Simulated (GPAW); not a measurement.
## RbCl (Fm-3m): one start, several treatments of the self-energy

Aim: compare treatments of exchange, screening and correlation for the gap of RbCl (Fm-3m).

Program: GPAW 26.7.0. Level of theory: PBE and many-body steps on it, plane waves. Results are calculated unless marked as measured.

## Step 1: Set-up

Symmetry: Fm-3m, No. 225, cubic system. The conventional cell has a = 6.579 Å, b = 6.579 Å, c = 6.579 Å, α = 90.00°, β = 90.00°, γ = 90.00°. Rb has 6 Cl at 3.29 Å nearest. Nearest to Cl lie 6 Rb at 3.29 Å. Farther neighbours and most contacts between anions are not listed.

As a file:

```cif
data_structure
_symmetry_space_group_name_H-M 'Fm-3m'
_symmetry_Int_Tables_number 225
_cell_length_a 6.5790
_cell_length_b 6.5790
_cell_length_c 6.5790
_cell_angle_alpha 90.000
_cell_angle_beta 90.000
_cell_angle_gamma 90.000
_cell_volume 284.76
loop_
_atom_site_label
_atom_site_type_symbol
_atom_site_symmetry_multiplicity
_atom_site_Wyckoff_symbol
_atom_site_fract_x
_atom_site_fract_y
_atom_site_fract_z
_atom_site_occupancy
Rb1 Rb 4 a 0.00000 0.00000 0.00000 1
Cl1 Cl 4 b 0.50000 0.00000 0.00000 1
```

The cell and positions come from the Crystallography Open Database and are kept as given unless a step says otherwise.

## Step 2: Empty states on the mesh, 4×4×4 mesh, 384 bands

This step: GPAW 26.7.0; DFT, PBE, plane waves, PAW.

The sums over transitions need many empty states on a uniform mesh; this step solves for them.

Contents of run.py:

```python
import json
import numpy as np
from gpaw.mpi import world
from gpaw import GPAW

calc = GPAW('gs.gpw').fixed_density(kpts={'size': (4, 4, 4), 'gamma': True},
    parallel={'domain': 1, 'band': 1},
    txt='nscf.txt')
calc.diagonalize_full_hamiltonian(nbands=384)
calc.write('full.gpw', mode='all')
res = {}
kpts = calc.get_ibz_k_points()
res['kpts'] = kpts
res['eigenvalues'] = [calc.get_eigenvalues(kpt=k) for k in range(len(kpts))]
res['n_electrons'] = calc.get_number_of_electrons()

if world.rank == 0:
    with open('result.json', 'w') as f:
        json.dump(res, f, default=lambda x: x.tolist())
```

Launch:

```console
$ mpirun -n 4 gpaw python run.py
```

Numbers of over 12 decimals in the logs are rounded to 6 here.

Output:

```text
Diagonalizing LCAO Hamiltonian
Converting LCAO to pw mode
convergence criteria:
- Maximum integral of absolute [eigenst]ate change: 4e-08 eV^2 / valence electron
maximum number of iterations: 100

SCF iterations
|iter     |     time |      energy | eigst |  dens |
|iter:   1|  |             | +1.68 |       |
|iter:   2|  |             | +0.43 |       |
|iter:   3|  |             | -0.24 |       |
[...]
|iter:  13|  |             | -6.77 |       |
|iter:  14|  |             | -7.33 |       |
|iter:  15|  |             | -7.68c|       |
SCF steps: 15
  __  _  _
 | _ |_)|_||  |
 |__||  | ||/\| - 26.7.0

Input parameters:
  mode=PW(ecut=450.000000),
  convergence={'density': 1e-06, 'bands': -3},
  gpts=array([24, 24, 24]),
  kpts=MonkhorstPack(size=(4, 4, 4), gamma=True),
  maxiter=100,
  nbands=15,
  occupations=Occupations(name='fermi-dirac', width=0.001, fixmagmom=False),
  parallel={'domain': 1, 'band': 1},
  xc=XC(name='PBE')
Matrix size: 1523x1523
# Writing to full.gpw (mode='all')
  [... matrices ...]

timing:  # [seconds]
  Total: 4.257  # ━━━━━━━━━━━━━━━━━━━━━━━━━━━━━━━━━━━━━━━━━━━━━━━━━━━━━━━━━━━
```

Elapsed: 8.2 s, on 4 MPI ranks of Intel Xeon Platinum 8488C (Sapphire Rapids), shared host; peak memory 1.3 GiB; 32 s of CPU time.

This step gave:

| Property | Result |
| --- | --- |
| gap | 5.005 eV |
| k of the valence top | 0, 0, 0 |
| k of the conduction bottom | 0, 0, 0 |
| least direct gap | 5.005 eV |
| k points computed | 8 |
| lowest point of the top converged band, above the valence top | 170.6906 eV |

On this mesh the gap is 5.005 eV.

## Step 3: G0W0, Godby-Needs plasmon pole

G0W0 replaces the xc potential by the self-energy, built once from these orbitals. Only a window of levels is corrected, while the sums run over the empty bands that the input names.

This step: G0W0 with a vertex from the rALDA kernel on PBE, plane waves, PAW.

Contents of run.py:

```python
import json
import numpy as np
from gpaw.mpi import world
from gpaw.response.g0w0 import G0W0

gw = G0W0('full.gpw',
    filename='gw',
    kpts=[0],
    bands=(6, 10),
    ecut=175,
    nbands=374,
    integrate_gamma='WS',
    ppa=True,
    xc='rALDA',
    fxc_mode=None,
    fxc_modes=['GWP', 'GWS', 'GWG'],
    do_GW_too=True)
gw.calculate()
res = {mode: {k: v for k, v in r.items() if k != 'sigma_eskwn'}
       for mode, r in gw.all_results.items()}

if world.rank == 0:
    with open('result.json', 'w') as f:
        json.dump(res, f, default=lambda x: x.tolist())
```

Launch:

```console
$ mpirun -n 4 gpaw python run.py
```

Output:

```text
Using integrator: PointIntegrator
FrequencyGridDescriptor(from 0.000+0.000j to 0.000+27.211j eV, 2 points)
Nonperiodic BCs:  [False False False]
Using integrator: PointIntegrator
FrequencyGridDescriptor(from 0.000+0.000j to 0.000+27.211j eV, 2 points)
Nonperiodic BCs:  [False False False]
  ___  _ _ _
 |   || | | |
 | | || | | |
 |__ ||_____|
 |___|

BZ k-points: Symmetries present (total): 48

  [... matrices ...]
64 k-points: 4 x 4 x 4 Monkhorst-Pack grid + [1/8,1/8,1/8]
8 k-points in the irreducible part of the Brillouin zone
       k-points in crystal coordinates                weights
   0:     0.00000000    0.00000000    0.00000000          1/64
   1:     0.25000000    0.25000000    0.00000000          6/64
   2:     0.25000000    0.25000000    0.25000000          8/64
   3:     0.50000000    0.25000000   -0.25000000          6/64
   4:     0.50000000    0.25000000    0.25000000         12/64
   5:     0.50000000    0.50000000    0.00000000          3/64
   6:     0.50000000    0.50000000    0.25000000         24/64
   7:     0.50000000    0.50000000    0.50000000          4/64

Distributing spins, k-points and bands (1 x 1 x 4) over 4 processes
Number of blocks: 1

Quasi particle states:
k-points (IBZ indices): [0]
Band range: (6, 10)
  [... matrices ...]
Computational parameters:
Plane wave cut-off: 175 eV
Number of bands: 374
Coulomb cutoff: None
Broadening: 0.1 eV

fxc modes: GW, GWG, GWP, GWS
Kernel: rALDA
Using Godby-Needs plasmon-pole approximation:
  Fitting energy: i*E0, E0 = 1.000 Hartree
Summing all q:

Calculating screened Coulomb potential
No Coulomb truncation
FrequencyGridDescriptor(from 0.000+0.000j to 0.000+27.211j eV, 2 points)
Removing empty qpoint cache files...

Calculating chi0 body with:
    Ground state adapter containing:
    Number of spins: 1
    Number of kpoints: 64
    Number of irreducible kpoints: 8
    Number of completely occupied states: 8
    Number of partially occupied states: 8
    Occupied states memory: 1.6875 M / cpu

    Linear response parametrization:
    q_c: [0.0, 0.0, 0.0]
    Number of frequency points: 2
    Planewave cutoff: 175.0
    Number of bands: 374
    Number of planewaves: 339
    Broadening (eta): 1e-06
    comm.size: 4
    kncomm.size: 4
    blockcomm.size: 1

    Memory estimate of potentially large arrays:
        chi0_wGG: 3.507111 M / cpu
Integrating chi0 body.

Symmetries of q_c:
    Direct symmetries (Uq -> q): 48
    Indirect symmetries (TUq -> q): 0
In total 48 allowed symmetries.

  [... matrices ...]
8 groups of equivalent kpoints. 87.5% reduction.

Integral kind: response function
Integrating chi0 head and wings.

Symmetries of q_c:
    Direct symmetries (Uq -> q): 48
    Indirect symmetries (TUq -> q): 0
In total 48 allowed symmetries.

  [... matrices ...]
8 groups of equivalent kpoints. 87.5% reduction.

Integral kind: response function wings
Calculating rALDA kernel at 175.0 eV cutoff
q point 0 complete
q point 1 complete
q point 2 complete
q point 3 complete
q point 4 complete
q point 5 complete
q point 6 complete
q point 7 complete

Calculating chi0 body with:
    Ground state adapter containing:
    Number of spins: 1
    Number of kpoints: 64
[... the further q-points ...]

Results:
f:      Occupation numbers
eps:     KS-eigenvalues [eV]
vxc:     KS vxc [eV]
exx:     Exact exchange [eV]
sigma:   Self-energies [eV]
dsigma:  Self-energy derivatives
Z:       Renormalization factors
qp:      QP-energies [eV]

k-point 0 (0): (0.000, 0.000, 0.000)                GWP
band       f     eps     vxc     exx   sigma  dsigma       Z      qp
                                                                  GWP
   6   1.000  -0.219 -16.227 -20.648   1.797  -0.288   0.776  -2.258
   7   1.000  -0.219 -16.227 -20.648   1.797  -0.288   0.776  -2.256
   8   0.000   4.786  -7.697  -4.119  -3.079  -0.147   0.872   5.221
   9   0.000   7.767  -8.240  -3.917  -3.157  -0.147   0.872   8.783
                                                                  GWS
   6   1.000  -0.219 -16.227 -20.648   2.219  -0.230   0.813  -2.010
   7   1.000  -0.219 -16.227 -20.648   2.219  -0.230   0.813  -2.010
[...]
GWG
[...]
GW
[...]
7   1.000  -0.219 -16.227 -20.648   1.760  -0.268   0.788  -2.318
   8   0.000   4.786  -7.697  -4.119  -2.896  -0.135   0.881   5.387
   9   0.000   7.767  -8.240  -3.917  -2.974  -0.137   0.879   8.953
```

The job ended after 17 min (4 MPI ranks; peak memory 5.9 GiB).

This step gave:

| Quantity | Value |
| --- | --- |
| gap with the vertex in the polarisability | 7.477 eV |
| gap with the vertex in the self-energy | 7.931 eV |
| gap with the vertex in both | 7.726 eV |
| G0W0 gap on the points computed | 7.705 eV |
| least direct G0W0 gap on the computed points | 7.705 eV |
| Z at the valence top | 0.7884 |
| Z at the conduction bottom | 0.8810 |
| starting gap on the mesh | 5.005 eV |
| k of the valence top | 0, 0, 0 |
| k of the conduction bottom | 0, 0, 0 |

The gap on the mesh goes from 5.01 eV to 7.70 eV, a correction of +2.70 eV.

## Step 4: G0W0 with rALDA vertex

run.py, as its differences from that of step 3:

```diff
@@ -9,4 +9,4 @@
     bands=(6, 10),
-    ecut=175,
-    nbands=374,
+    ecut=105,
+    nbands=173,
     integrate_gamma='WS',
@@ -14,5 +14,3 @@
     xc='rALDA',
-    fxc_mode=None,
-    fxc_modes=['GWP', 'GWS', 'GWG'],
-    do_GW_too=True)
+    fxc_mode='GWG')
 gw.calculate()
```

Launch:

```console
$ mpirun -n 4 gpaw python run.py
```

Output:

```text
Using integrator: PointIntegrator
FrequencyGridDescriptor(from 0.000+0.000j to 0.000+27.211j eV, 2 points)
Nonperiodic BCs:  [False False False]
Using integrator: PointIntegrator
FrequencyGridDescriptor(from 0.000+0.000j to 0.000+27.211j eV, 2 points)
Nonperiodic BCs:  [False False False]
  ___  _ _ _
 |   || | | |
 | | || | | |
 |__ ||_____|
 |___|

BZ k-points: Symmetries present (total): 48

  [... matrices ...]
64 k-points: 4 x 4 x 4 Monkhorst-Pack grid + [1/8,1/8,1/8]
8 k-points in the irreducible part of the Brillouin zone
       k-points in crystal coordinates                weights
   0:     0.00000000    0.00000000    0.00000000          1/64
   1:     0.25000000    0.25000000    0.00000000          6/64
   2:     0.25000000    0.25000000    0.25000000          8/64
[...]
6:     0.50000000    0.50000000    0.25000000         24/64
   7:     0.50000000    0.50000000    0.50000000          4/64

Distributing spins, k-points and bands (1 x 1 x 4) over 4 processes
Number of blocks: 1

Quasi particle states:
k-points (IBZ indices): [0]
Band range: (6, 10)
  [... matrices ...]
Computational parameters:
Plane wave cut-off: 105 eV
Number of bands: 173
Coulomb cutoff: None
Broadening: 0.1 eV

fxc modes: GWG
Kernel: rALDA
Using Godby-Needs plasmon-pole approximation:
  Fitting energy: i*E0, E0 = 1.000 Hartree
Summing all q:

Calculating screened Coulomb potential
No Coulomb truncation
FrequencyGridDescriptor(from 0.000+0.000j to 0.000+27.211j eV, 2 points)
Removing empty qpoint cache files...

Calculating chi0 body with:
    Ground state adapter containing:
    Number of spins: 1
    Number of kpoints: 64
    Number of irreducible kpoints: 8
    Number of completely occupied states: 8
    Number of partially occupied states: 8
    Occupied states memory: 1.6875 M / cpu

    Linear response parametrization:
    q_c: [0.0, 0.0, 0.0]
    Number of frequency points: 2
    Planewave cutoff: 105.0
    Number of bands: 173
    Number of planewaves: 169
    Broadening (eta): 1e-06
    comm.size: 4
    kncomm.size: 4
    blockcomm.size: 1

    Memory estimate of potentially large arrays:
        chi0_wGG: 0.871613 M / cpu
Integrating chi0 body.

Symmetries of q_c:
    Direct symmetries (Uq -> q): 48
    Indirect symmetries (TUq -> q): 0
In total 48 allowed symmetries.

  [... matrices ...]
8 groups of equivalent kpoints. 87.5% reduction.

Integral kind: response function
Integrating chi0 head and wings.

Symmetries of q_c:
    Direct symmetries (Uq -> q): 48
    Indirect symmetries (TUq -> q): 0
In total 48 allowed symmetries.

  [... matrices ...]
8 groups of equivalent kpoints. 87.5% reduction.

Integral kind: response function wings
Calculating rALDA kernel at 105.0 eV cutoff
q point 0 complete
q point 1 complete
q point 2 complete
[...]
q point 6 complete
q point 7 complete

Calculating chi0 body with:
    Ground state adapter containing:
    Number of spins: 1
    Number of kpoints: 64
[... the further q-points ...]

Results:
f:      Occupation numbers
eps:     KS-eigenvalues [eV]
vxc:     KS vxc [eV]
exx:     Exact exchange [eV]
sigma:   Self-energies [eV]
dsigma:  Self-energy derivatives
Z:       Renormalization factors
qp:      QP-energies [eV]

k-point 0 (0): (0.000, 0.000, 0.000)                GWG
band       f     eps     vxc     exx   sigma  dsigma       Z      qp
                                                                  GWG
   6   1.000  -0.219 -16.227 -20.648   2.397  -0.243   0.805  -1.849
   7   1.000  -0.219 -16.227 -20.648   2.397  -0.243   0.805  -1.849
   8   0.000   4.786  -7.697  -4.119  -2.408  -0.120   0.893   5.830
   9   0.000   7.767  -8.240  -3.917  -2.478  -0.123   0.890   9.410
```

The job ended after 3 min (4 MPI ranks; peak memory 3 GiB).

Numbers from this step:

| Item | Value |
| --- | --- |
| quasiparticle gap on the points computed | 7.679 eV |
| least direct quasiparticle gap on the computed points | 7.679 eV |
| Z at the valence top | 0.8047 |
| Z at the conduction bottom | 0.8928 |
| starting gap on the mesh | 5.005 eV |
| k of the valence top | 0, 0, 0 |
| k of the conduction bottom | 0, 0, 0 |

Against G0W0 in GPAW (4×4×4 mesh, 374 bands, screening to 175 eV, Godby-Needs plasmon pole), the gap moves by −0.026 eV.

## Step 5: The runs together

Times are wall times on 4 MPI ranks of Intel Xeon Platinum 8488C (Sapphire Rapids), shared host, good to a factor of about two.

```csv
run,mesh,bands,screening cutoff (eV),DFT gap (eV),gap on the mesh (eV),direct (eV),time
"G0W0, Godby-Needs plasmon pole",4×4×4,374,175,5.005,7.705,7.705,17 min
G0W0 with rALDA vertex,4×4×4,173,105,5.005,7.679,7.679,3 min
```

## Step 6: Summary of results

| Item | Value |
| --- | --- |
| G0W0, Godby-Needs plasmon pole | 7.705 eV |
| G0W0 with rALDA vertex | 7.679 eV |
| known limits | not at the basis limit; no spin-orbit coupling |

G0W0 with rALDA vertex: −0.026 eV against G0W0, Godby-Needs plasmon pole, at other bands or cutoff, so not like for like. With the rALDA kernel as a vertex the gap is 7.48 eV (in the polarisability), 7.93 eV (in the self-energy) and 7.73 eV (in both), against 7.70 eV without. Bands and cutoff are finite, so the gap is not at the basis limit. The miss can reach some tenths of an eV and take either sign; the mesh is an error of its own. These stock PAW sets were not made for GW. In the G0W0 runs levels were corrected at 1 k point alone, so a gap called «on the mesh» is the least over those, and an edge elsewhere would be missed. The many-body steps are scalar-relativistic: spin-orbit coupling is not in them.

[Paths, hosts, dates, memory and timing lines, banners, echoed tables and standing remarks are left out of the program output.]

[Logs are printed without paths, hosts, clocks, repeated set-up lines and the standing remarks that a program may print on its own settings, such as how far it seeks lower states.]

[Runs of the session that timed out or met a known fault of the program may be left out.]

[Hosts, paths, dates, database ids (printed as entryN), source tags and the programs' standing remarks are cut or masked in the printed files.]
